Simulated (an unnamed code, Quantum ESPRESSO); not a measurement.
# Cold field emission from Au(111): image-force barrier, current density and sensitivity to the work function

A strong field at a cold metal surface pulls electrons out by tunnelling. Anyone designing a field emitter, or judging the leakage across a narrow vacuum gap, needs the current density at a given field. For the (111) face of gold we ask how much the image force thins the barrier, what current follows, and whether it matters if the work function is computed or measured.

## The barrier and the current

At distance z from the image plane, an electron at the Fermi level sees

U(z) = φ − eFz − e²/(16πε₀z)

In the WKB approximation, with its pre-exponential factor set to one, the transmission is exp(−G), where G = 2∫√(2m₀U) dz/ħ between the turning points. Without the image term the barrier is a triangle of width φ/eF, and

Gₜᵣᵢ = 4√(2m₀) φ^(3/2) / (3ħeF)

The image term lowers the top by √(e³F/4πε₀). The barrier therefore vanishes at the field

Fᵩ = 4πε₀φ²/e³

If z is measured in units of φ/eF, the shape of the barrier depends only on f = F/Fᵩ. The exponent becomes G = v(f) Gₜᵣᵢ, where v is an elliptic integral close to

v ≈ 1 − f + (f/6) ln f

This form gives 1 for no image force and 0 when the barrier is gone.

An electron at energy ε below the Fermi level meets a barrier higher by ε, so its transmission falls as exp(−ε/d), with

1/d = dG/dφ = (3/2) t Gₜᵣᵢ/φ,  t = v − (4/3) f dv/df ≈ 1 + f/9 − (f/18) ln f

A free-electron metal at zero temperature supplies a current (4πem₀/h³) ε dε per interval of normal energy. Integration over ε gives a factor d², and hence

J = e³F² exp(−G) / (8πhφt²)

## Numbers for Au(111)

| quantity | symbol | value | unit | origin |
| --- | --- | --- | --- | --- |
| work function of clean Au(111), outer layers relaxed | φ | 5.330 | eV | computed [1] |
| measured work function of the face | φ_exp | 5.5 | eV | measured [2] |
| field at the surface | F | 3.9 | V/nm | chosen condition |

[1] Computed: Quantum ESPRESSO 7.5, plane-wave DFT, PBE, GBRV ultrasoft pseudopotentials.

[2] Measured: "Electronic Properties of Tetraazaperopyrene Derivatives on Au(111): Energy Level Alignment and Interfacial Band Formation" (2021, arXiv:2108.09681); two-photon photoemission; clean sputtered and annealed surface.

Constants: e^2/4πε_0 = 14.4 eV Å; ħ^2/2m_0 = 3.81 eV Å²; e = 1.6022×10⁻¹⁹ C; h = 6.6261×10⁻³⁴ J s.

The field is 3.9 V/nm = 0.3900 V/Å. The barrier would vanish at

Fᵩ = 5.330²/14.40 = 1.973 V/Å = 19.73 V/nm

so the scaled field is

f = 3.900/19.73 = 0.1977

The triangular barrier has the exponent

Gₜᵣᵢ = (4/3) × 5.330^(3/2) / (√3.810 × 0.3900) = 21.55

The image correction, with ln 0.1977 = −1.621, is

v = 1 − 0.1977 + (0.1977/6) × (−1.621) = 0.7489

G = 0.7489 × 21.55 = 16.14

The turning points are the roots of eFz² − φz + e²/(16πε₀) = 0, which lie at 0.713 Å and 13.0 Å. The distance between them is √(1 − f) times the width φ/eF of the triangle, or about 0.90 of it. The image force thins it by only about a tenth. The exponent falls by a quarter because the top also comes down, by φ√f, or a little under half the work function. The drop of 5.41 in the exponent raises the current roughly two-hundredfold.

For the prefactor,

t = 1 + 0.1977/9 − (0.1977/18) × (−1.621) = 1.040

With φ/e = 5.330 V and the field in V/cm,

J = (1.6022×10⁻¹⁹)² × (3.900×10⁷)² × exp(−16.14) / (8π × 6.6261×10⁻³⁴ × 5.330 × 1.040²)

The denominator is 9.600×10⁻³² and the exponential is 9.783×10⁻⁸, so

J = 39.8 A/cm²

## Changing the work function or the field

With the measured work function of 5.5 eV,

fₑₓₚ = 3.900 × 14.40 / (10 × 5.5²) = 0.1857

The correction v becomes 0.7622, and

Gₑₓₚ = 0.7622 × (4/3) × 5.5^(3/2) / (√3.810 × 0.3900) = 17.22

The exponential changes by the factor

exp(16.14 − 17.22) = 0.340

The current drops to about a third, a little over 10 A/cm²; the change in the prefactor is only a few per cent. The derivative dG/dφ explains the size of the effect. It is about 6 per eV, so d is about 0.16 eV, and the two work functions differ by about one such energy. Room-temperature thermal energy is far smaller than d, which justifies the zero-temperature formula.

The field matters even more. Since Gₜᵣᵢ varies as 1/F and f as F, the approximate v gives −dG/d ln F = Gₜᵣᵢ(1 − f/6). With the factor F² in front, J rises locally as about the 23rd power of the field. An error of 5 % in F therefore does as much as the whole difference in work function.

| quantity | model | reference value | unit | model less reference |
| --- | --- | --- | --- | --- |
| exponent with the image force | 16.14 | 16.09 (a) | – | +0.050 (+0.3 %) |
| triangular barrier, for contrast | 21.55 | 16.09 (a) | – | +5.46 (+34 %) |
| work function | 5.330 | 5.5 (b) | eV | −0.17 |

(a) Numerical quadrature of 2∫κ dz between the turning points, same inputs.

(b) Measured, as in [2].

## What the comparison tests

The reference exponent is a numerical quadrature over the same barrier with the same inputs. The excess of 0.3 % is the error of the short formula for v, and it lowers the current by about 5 %. This agreement confirms the algebra but says nothing about gold.

The work function is the one quantity held against experiment, and the two values do not belong to quite the same surface. The computed one comes from density-functional theory with the PBE functional, for a slab only a few atomic layers thick. The top layer of the slab keeps the bulk pattern, and the spacing of atoms along the surface is fixed by gold's measured lattice constant, which is shorter than the one PBE itself prefers. The measured one comes from two-photon photoemission on a clean, sputtered and annealed surface, where the top layer of gold rearranges into a slightly denser pattern. A second plane-wave program, with its own description of the atomic cores, gives nearly the same work function for the same slab. Thicker slabs, PBE's own lattice constant and the rearranged top layer were left out.

The computed value lies 0.17 eV, or about 3 %, below the measured one. This difference mixes the error of PBE with the limits of the slab and the uncertainty of a single measurement. Published values for this face do not all agree, and some lie closer to the computed one. For the work function itself the difference is small, but the current is less forgiving. If 5.5 eV is right, 39.8 A/cm² is about three times too high, and the rounding of 5.5 eV alone leaves that factor anywhere between two and four. If the true value lies nearer to 5.330 eV, the current is off by less on this account.

## What remains uncertain for gold

The inner turning point lies less than an ångström from the image plane, where the classical image potential already fails. The true potential stays finite there instead of diverging, so the real barrier probably begins slightly closer to the metal. A shift of a few tenths of an ångström, in a region where the barrier is still low, would add a few tenths to the exponent and remove some tens of per cent of the current.

The free-electron supply is a more specific weakness of this face. Along the (111) direction gold has a gap in its bulk bands at the Fermi level, so the bulk electrons that would tunnel best, those moving straight at the surface, are missing. An occupied surface state lies in that gap and can carry much of the emission instead. The loss and the gain oppose each other, and the free-electron formula cannot say which wins. The d states matter little, since they lie many times d below the Fermi level.

On a real gold tip, the close-packed (111) facets have a high work function and emit less than their more open neighbours at equal field. The result therefore describes a flat, unreconstructed (111) surface at a known local field, and even there it is no better than an order of magnitude. The two work functions used here put the exponent about one unit apart. That shows what the choice between them does, but it sets no bound on the error. The band gap along the normal leaves the prefactor open as well.

Measured cost (PBE, Au, 5 atoms), on shared hosts:

| program | run | k-mesh | cutoff | hardware | runs | wall time |
| --- | --- | --- | --- | --- | --- | --- |
| unnamed code | SCF | 12×12×1 | 420 eV | 4 threads of Intel Xeon Platinum 8259CL at 2.50GHz (Skylake/Cascade Lake) | 1 | 7.5 s |

Each time is that of one step. Some steps read the files of earlier runs, which need not all be listed here.
